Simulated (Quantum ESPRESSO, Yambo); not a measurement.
# Quasiparticle gap of CsI (Pm-3m) in Yambo, part 2 of 3

Wanted: ground state, empty states, screening and self-energy for CsI (Pm-3m).

Quantum ESPRESSO 7.5 and Yambo 5.3.0; PBE and many-body steps on it, plane waves. Known limits of the many-body steps: not at the basis limit; no spin-orbit coupling.

So far. Step 2 (Ground state): The gap is indirect, with the least direct gap 0.09 eV higher. Step 3 (Bands along the symmetry lines): The gap is 3.887 eV, as in the run before at this level.

**4. Empty states on the mesh, 4×4×4 mesh, 414 bands**

Level of this step: DFT, PBE, plane waves, norm-conserving pseudopotentials (Quantum ESPRESSO).

The sums over transitions need many empty states on a uniform mesh; this step solves for them.

Input file pw.in:

```
&control
  calculation = 'nscf'
  prefix = 'x'
  outdir = 'o'
  pseudo_dir = 'pseudo'
/
&system
  ibrav = 0
  nat = 2
  ntyp = 2
  ecutwfc = 76.0
  nbnd = 414
  force_symmorphic = .true.
/
&electrons
  conv_thr = 1e-9
  electron_maxstep = 80
  diago_full_acc = .true.
  diago_thr_init = 5e-6
/
ATOMIC_SPECIES
  Cs 132.91 Cs.upf
  I 126.9 I.upf
CELL_PARAMETERS angstrom
  4.5667000000 0.0000000000 0.0000000000
  0.0000000000 4.5667000000 0.0000000000
  0.0000000000 0.0000000000 4.5667000000
ATOMIC_POSITIONS crystal
  Cs 0.0000000000 0.0000000000 0.0000000000
  I 0.5000000000 0.5000000000 0.5000000000
K_POINTS automatic
  4 4 4 0 0 0
```

On the command line:

```sh
$ OMP_NUM_THREADS=1 mpirun -n 4 pw.x -nk 4 -in pw.in > pw.out
```

The log of the run:

```text
[banner, memory and clock lines left out]
Program PWSCF v.7.5 starts

     Atomic positions and unit cell read from directory:
     o/x.save/

     Message from routine setup:
     using ibrav=0 with symmetry is DISCOURAGED, use correct ibrav instead

     G-vector sticks info

     bravais-lattice index     =            0
     lattice parameter (alat)  =       8.6298  a.u.
     unit-cell volume          =     642.6937 (a.u.)^3
     number of atoms/cell      =            2
     number of atomic types    =            2
     number of electrons       =        34.00
     number of Kohn-Sham states=          414
     kinetic-energy cutoff     =      76.0000  Ry
     charge density cutoff     =     304.0000  Ry
     Exchange-correlation= PBE
                           (   1   4   3   4   0   0   0)

     celldm(1)=   8.629812  celldm(2)=   0.000000  celldm(3)=   0.000000
     celldm(4)=   0.000000  celldm(5)=   0.000000  celldm(6)=   0.000000

     crystal axes: (cart. coord. in units of alat)
               a(1) = (   1.000000   0.000000   0.000000 )
               a(2) = (   0.000000   1.000000   0.000000 )
               a(3) = (   0.000000   0.000000   1.000000 )

     reciprocal axes: (cart. coord. in units 2 pi/alat)
               b(1) = (  1.000000  0.000000  0.000000 )
               b(2) = (  0.000000  1.000000  0.000000 )
               b(3) = (  0.000000  0.000000  1.000000 )
     Pseudo is Norm-conserving + core correction, Zval =  9.0
     Generated using ONCVPSP code by D. R. Hamann
     Using radial grid of 2414 points,  8 beta functions with:
     Pseudo is Norm-conserving + core correction, Zval = 25.0
     Generated using ONCVPSP code by D. R. Hamann
     Using radial grid of 1188 points,  8 beta functions with:
     Cs                9.00   132.91000     Cs( 1.00)
     I                25.00   126.90000     I ( 1.00)

     48 Sym. Ops., with inversion, found

   Cartesian axes

     site n.     atom                  positions (alat units)
         1        Cs     tau(   1) = (   0.0000000   0.0000000   0.0000000  )
         2        I      tau(   2) = (   0.5000000   0.5000000   0.5000000  )

     number of k points=    10
                       cart. coord. in units 2pi/alat
        k(    1) = (   0.0000000   0.0000000   0.0000000), wk =   0.0312500
        k(    2) = (   0.0000000   0.0000000   0.2500000), wk =   0.1875000
        k(    3) = (   0.0000000   0.0000000  -0.5000000), wk =   0.0937500
[...]
k(    9) = (   0.2500000  -0.5000000  -0.5000000), wk =   0.1875000
        k(   10) = (  -0.5000000  -0.5000000  -0.5000000), wk =   0.0312500

     Dense  grid:    57555 G-vectors     FFT dimensions: (  48,  48,  48)

     The potential is recalculated from file :
     o/x.save/charge-density

     Starting wfcs are   18 randomized atomic wfcs +  396 random wfcs

     Band Structure Calculation

     End of band structure calculation

          k = 0.0000 0.0000 0.0000 (  7123 PWs)   bands (ev):

  -169.0728-115.9300-115.9300-115.9300 -38.3161 -38.3161 -38.3161 -38.3024
   -38.3024 -15.8789  -6.1663  -2.5761  -2.5761  -2.5761   4.4149   4.4149
     4.4149   8.3877   8.7083   8.7083  12.2976  12.2976  12.2976  14.7735
    14.7735  15.9352  15.9352  15.9352  16.8540  16.8540  16.8540  18.3279
[...]
[... 40 further rows ...]
[...]
144.3154 144.3154 144.3154 144.9866 144.9866 145.2574

          k = 0.0000 0.0000 0.2500 (  7156 PWs)   bands (ev):

  -169.0728-115.9301-115.9300-115.9300 -38.3222 -38.3222 -38.3143 -38.3130
[...]
[... 40 further rows ...]
[...]
144.0185 144.0444 144.1391 144.1391 145.0932 145.5063

          k = 0.0000 0.0000-0.5000 (  7224 PWs)   bands (ev):

  -169.0729-115.9302-115.9301-115.9301 -38.3354 -38.3354 -38.3275 -38.3273
[...]
38.3749  38.5163  39.2153  39.4885  40.0051  40.0051  40.6672  40.6672
     [... 40 further rows ...]
   143.3233 143.4008 143.8797 143.8937 143.9119 143.9119 143.9132 144.6708
   145.1332 145.1332 145.3343 145.3545 145.5551 145.8024

          k = 0.0000 0.2500 0.2500 (  7179 PWs)   bands (ev):

     [... further k-points ...]

     highest occupied, lowest unoccupied level (ev):     4.5003    8.3877

     XML data file, pseudopotentials, collected wavefunctions
```

Run time: 2.6 min. Hardware: 4 MPI ranks of Arm Neoverse V1, shared host; peak memory 1.3 GiB; 10 min of CPU time.

Numbers from this step:

| Property | Result |
| --- | --- |
| gap | 3.887 eV |
| k of the valence top | 0, -0.5, -0.5 |
| k of the conduction bottom | 0, 0, 0 |
| least direct gap | 3.973 eV |
| k points computed | 10 |
| lowest point of the top converged band, above the valence top | 140.7571 eV |

On this mesh the gap is 3.887 eV.

**5. Conversion and set-up**

This step: Yambo 5.3.0; conversion and set-up on PBE, plane waves, norm-conserving pseudopotentials.

The states are converted to the many-body program's format and the q mesh is built.

On the command line:

```sh
$ (cd o/x.save; p2y > p2y.log; mv SAVE ../..); yambo > setup.log
```

The log of the run:

```text
 Yambo, version 5.3.0

 [02] CORE Variables Setup
 =========================

  [02.01] Unit cells
  ==================

  Cell kind             :  CUB
  Atoms in the cell     :  Cs  I
  number of Cs atoms    :  1
  number of I  atoms    :  1

  List of atomic masses
  Mass of Cs    :  132.9100
  Mass of I     :  126.9000

  List of atomic coordinates    : [cc]
  Cs1       :  0.000000  0.000000  0.000000  order 1
  I1       :  4.314906  4.314906  4.314906  order 2

  Alat factors          :  8.629812  8.629812  8.629812 [a.u.]
  Direct lattice volume :  642.6937 [a.u.]
  Direct lattice vectors:  A[ 1 ]  A[ 2 ]  A[ 3 ]
   A[ 1 ]:  1.000000  0.000000  0.000000  [iru]
   8.629812  0.000000  0.000000  [cc]
   A[ 2 ]:  0.000000  1.000000  0.000000  [iru]
   0.000000  8.629812  0.000000  [cc]
   A[ 3 ]:  0.000000  0.000000  1.000000  [iru]
   0.000000  0.000000  8.629812  [cc]

  Recip. lattice volume :  0.385954 [a.u.]
  Recip. lattice vectors:  B[ 1 ]  B[ 2 ]  B[ 3 ]
   B[ 1 ]:  1.000000  0.000000  0.000000  [iku]
   0.728079  0.000000  0.000000  [cc]
   B[ 2 ]:  0.000000  1.000000  0.000000  [iku]
   0.000000  0.728079  0.000000  [cc]
   B[ 3 ]:  0.000000  0.000000  1.000000  [iku]
   0.000000  0.000000  0.728079  [cc]

  [02.02] Symmetries
  ==================

  Inversion symmetry    : yes
  Spatial inversion     : yes
  Inversion index       :  25
  K-space Time-reversal : no
  Magnetic symmetries   : no
  Group table correct   : yes
  Symmetries units      :  [cc]

   [S  1]:  1.000000  0.000000  0.000000  0.000000  1.000000  0.000000  0.000000  0.000000  1.000000
   [S  2]: -1.000000  0.000000  0.000000  0.000000 -1.000000  0.000000  0.000000  0.000000  1.000000
   [S  3]: -1.000000  0.000000  0.000000  0.000000  1.000000  0.000000  0.000000  0.000000 -1.000000
[...]
[... 36 further rows ...]
   [S 47]:  0.000000  1.000000  0.000000  0.000000  0.000000 -1.000000  1.000000  0.000000  0.000000
   [S 48]:  0.000000 -1.000000  0.000000  0.000000  0.000000  1.000000  1.000000  0.000000  0.000000

  [02.03] Reciprocal space
  ========================

  nG shells         :   480
  nG charge         :   57555
  nG WFs            :   8816
  nC WFs            :   7224
  G-vecs. in first 48 shells:  [ Number ]
     1    7   19   27   33   57   81   93  123
    147   171   179   203   251   257   305   341   365
    389   437   461   485   515   587   619   691   739
[...]
1575  1647  1743
  ...
  Shell energy in first 48 shells:  [ mHa ]
[...]
8481.59      8746.63      9011.68      9276.73      9541.78      9806.83      10071.9      10602.0      10867.0
    11132.1      11397.1      11662.2      11927.2      12192.3      12722.4      12987.4      13252.5      13517.5
    13782.6      14047.6      14312.7
  ...

  [02.04] K-grid lattice
  ======================

  Compatible Grid is   : 3D
[...]
BZ  K-points                                      :   64

  K/Q-points units:
  rlu = crystal or reduced units; cc = cartesian coordinates; iku = interal k-units

  K [ 1]         [rlu]:  0.000000  0.000000  0.000000
         WF components:   7123
  K [ 2]         [rlu]:  0.000000  0.000000  0.250000
         WF components:   7156
  K [ 3]         [rlu]:  0.000000  0.000000 -0.500000
         WF components:   7224
[...]
K [ 8]         [rlu]:  0.250000  0.250000 -0.500000
[...]
K [ 9]         [rlu]:  0.250000 -0.500000 -0.500000
         WF components:   7180
  K [10]         [rlu]: -0.500000 -0.500000 -0.500000
         WF components:   7208

  [02.05] Energies & Occupations
  ==============================

  [X] === General ===
  [X] Electronic Temperature                        :  0.000000  0.000000 [eV K]
  [X] Bosonic    Temperature                        :  0.000000  0.000000 [eV K]
  [X] Finite Temperature mode                       : no
  [X] El. density                                   :  0.35700E+24 [cm-3]
  [X] Fermi Level                                   :  4.500338 [eV]

  [X] === Gaps and Widths ===
  [X] Conduction Band Min                           :  3.887360 [eV]
  [X] Valence Band Max                              :  0.000000 [eV]
  [X] Filled Bands                                  :  17
  [X] Empty Bands                                   :    18   414
  [X] Direct Gap                                    :  3.972814 [eV]
  [X] Direct Gap localized at k                     :  1
  [X] Indirect Gap                                  :  3.887360 [eV]
  [X] Indirect Gap between kpts                     :   6   1
  [X] Last valence band width                       :  1.295029 [eV]
  [X] 1st conduction band width                     :  3.311567 [eV]

  E @ K [ 1]:  [eV]
  -173.5731 -120.4303 -120.4303 -120.4303  -42.8164  -42.8164  -42.8164  -42.8027
  -42.80275 -20.37925 -10.66662  -7.07644  -7.07644  -7.07644  -0.08545  -0.08545
   -0.08545   3.88736   4.20800   4.20800   7.79727   7.79727   7.79727  10.27317
[...]
occ @ K [ 1]
[...]
E @ K [ 2]:  [eV]
[...]
occ @ K [ 2]
[...]
E @ K [ 3]:  [eV]
[...]
occ @ K [ 3]
[...]
E @ K [ 8]:  [eV]
[...]
occ @ K [ 8]
[...]
E @ K [ 9]:  [eV]
[...]
occ @ K [ 9]
[...]
E @ K [10]:  [eV]
[...]
occ @ K [10]
[...]
0.000000  0.000000  0.000000  0.000000  0.000000  0.000000  0.000000  0.000000
   0.000000  0.000000  0.000000  0.000000  0.000000  0.000000  0.000000  0.000000

 [03] Transferred momenta grid and indexing
 ==========================================

 IBZ Q-points                                      :  10
 BZ  Q-points                                      :   64

 K/Q-points units:
 rlu = crystal or reduced units; cc = cartesian coordinates; iku = interal k-units

 Q [ 1]         [rlu]:  0.000000  0.000000  0.000000
 Q [ 2]         [rlu]:  0.000000  0.000000  0.250000
 Q [ 3]         [rlu]:  0.000000  0.000000 -0.500000
[...]
Q [ 8]         [rlu]:  0.250000  0.250000 -0.500000
 Q [ 9]         [rlu]:  0.250000 -0.500000 -0.500000
 Q [10]         [rlu]: -0.500000 -0.500000 -0.500000

  [03.01] X indexes
  =================

   [03.01.01] Sigma indexes
   ========================

 [06] Game Over & Game summary
```

(Continued in part 3 of 3.)

[Paths, hosts, dates, memory and timing lines, banners, echoed tables and standing remarks are left out of the program output.]

[Logs are printed without paths, hosts, clocks, repeated set-up lines and the standing remarks that a program may print on its own settings, such as how far it seeks lower states.]

[Runs of the session that timed out or met a known fault of the program may be left out.]

[Hosts, paths, dates, database ids (printed as entryN), source tags and the programs' standing remarks are cut or masked in the printed files.]
